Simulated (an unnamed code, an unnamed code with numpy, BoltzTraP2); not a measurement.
## KBr: Seebeck coefficient, 900 K against p-type doping, fitted and tested on a withheld row

System: KBr, 1 K and 1 Br in the cell, space group Fm-3m. Cell as run: a = 4.505, b = 4.505, c = 4.505 Å, angles 60.0, 60.0, 60.0°, 2 atoms. From the study “Band extrema and thermoelectric coefficients of KBr”.

Method: DFT LDA, scalar-relativistic, plane waves, PAW (unnamed code). Settings shared by all rows: cutoff 420 eV. The valence top is 3-fold degenerate, so holes have several branches whose masses depend on direction. Spin–orbit coupling, left out here, would split a branch off, which lowers the hole density of states and the p-type Seebeck coefficient. Semilocal functionals usually give gaps that are too small, and light masses that are too light along with them. Spin–orbit coupling is left out, which can shift and split bands of the heavier elements.

Boltzmann transport in rigid bands with a constant relaxation time, without phonon drag. Mean of the diagonal.

The table, with one value held back:

| p-type doping (cm⁻³) | Seebeck coefficient, 900 K (μV/K) |
| --- | --- |
| 1.000e17 | 1047.7 |
| 1.000e18 | 849.3 |
| 3.000e18 | 754.6 |
| 1.000e19 | 650.9 |
| 3.000e19 | 556.4 |
| 1.000e20 | ? |
| 3.000e20 | 360.0 |
| 1.000e21 | 261.2 |

What Seebeck coefficient, 900 K should the row at p-type doping = 1.000e20 cm⁻³ hold? Fit a suitable law to the other rows.

**Law.** For a non-degenerate semiconductor the Seebeck coefficient moves by (k/e) ln 10 = 198 μV/K for each decade of carriers, a straight line in log10 n. Only rows with |S| over 200 μV/K (a picked bound, near the onset of degeneracy) and past any maximum of |S| are used. In symbols, S = c0 + c1 log10 n, with Seebeck coefficient, 900 K in μV/K.

**Fit.** Least squares on 7 rows: the means are 19.0616 for log10 n and 640.014 for the value; the sums about the means are Sxx = 11.656 and Sxy = -2295.68. So c1 = Sxy/Sxx = -196.952 and c0 = 640.014 − c1 × 19.0616 = 4394.22.

| p-type doping (cm⁻³) | log10 n | computed | fit | computed − fit |
| --- | --- | --- | --- | --- |
| 1.000e17 | 17 | 1047.7 | 1046.04 | 1.66 |
| 1.000e18 | 18 | 849.3 | 849.08 | 0.22 |
| 3.000e18 | 18.477 | 754.6 | 755.14 | -0.54 |
| 1.000e19 | 19 | 650.9 | 652.13 | -1.23 |
| 3.000e19 | 19.477 | 556.4 | 558.19 | -1.79 |
| 3.000e20 | 20.477 | 360.0 | 361.23 | -1.23 |
| 1.000e21 | 21 | 261.2 | 258.23 | 2.97 |

The slope is -197 μV/K a decade, 99 % of the non-degenerate 198.

**Prediction.** At p-type doping = 1.000e20 cm⁻³, log10 n = 20, so the law predicts 455.18 μV/K. The computed value is 453.2 μV/K, 1.98 below the prediction (0.4 % of it). The row lies between fitted rows, so this is an interpolation. The miss is about equal to the rms residual of the fit, 1.61.

Wall times in the study that this comes from, which may hold more runs than are used here (unnamed code, LDA, KBr, 2 atoms, k-mesh 6×6×6, cutoff 420 eV), all on 2 threads of Intel Xeon Platinum 8488C (Sapphire Rapids), shared host:

| run | dense mesh | runs | wall time |
| --- | --- | --- | --- |
| SCF | – | 1 | 0.43 s |
| cell relaxation | – | 3 | 1.5 to 2 s each |
| SCF, dense-mesh levels and bands, from a saved state | 18×18×18 | 1 | 2.5 s |
| SCF and states at listed k-points, from a saved state | – | 1 | 1.6 s |

[Hosts, paths, dates, database ids (printed as entryN), source tags and the programs' standing remarks are cut or masked in the printed files.]
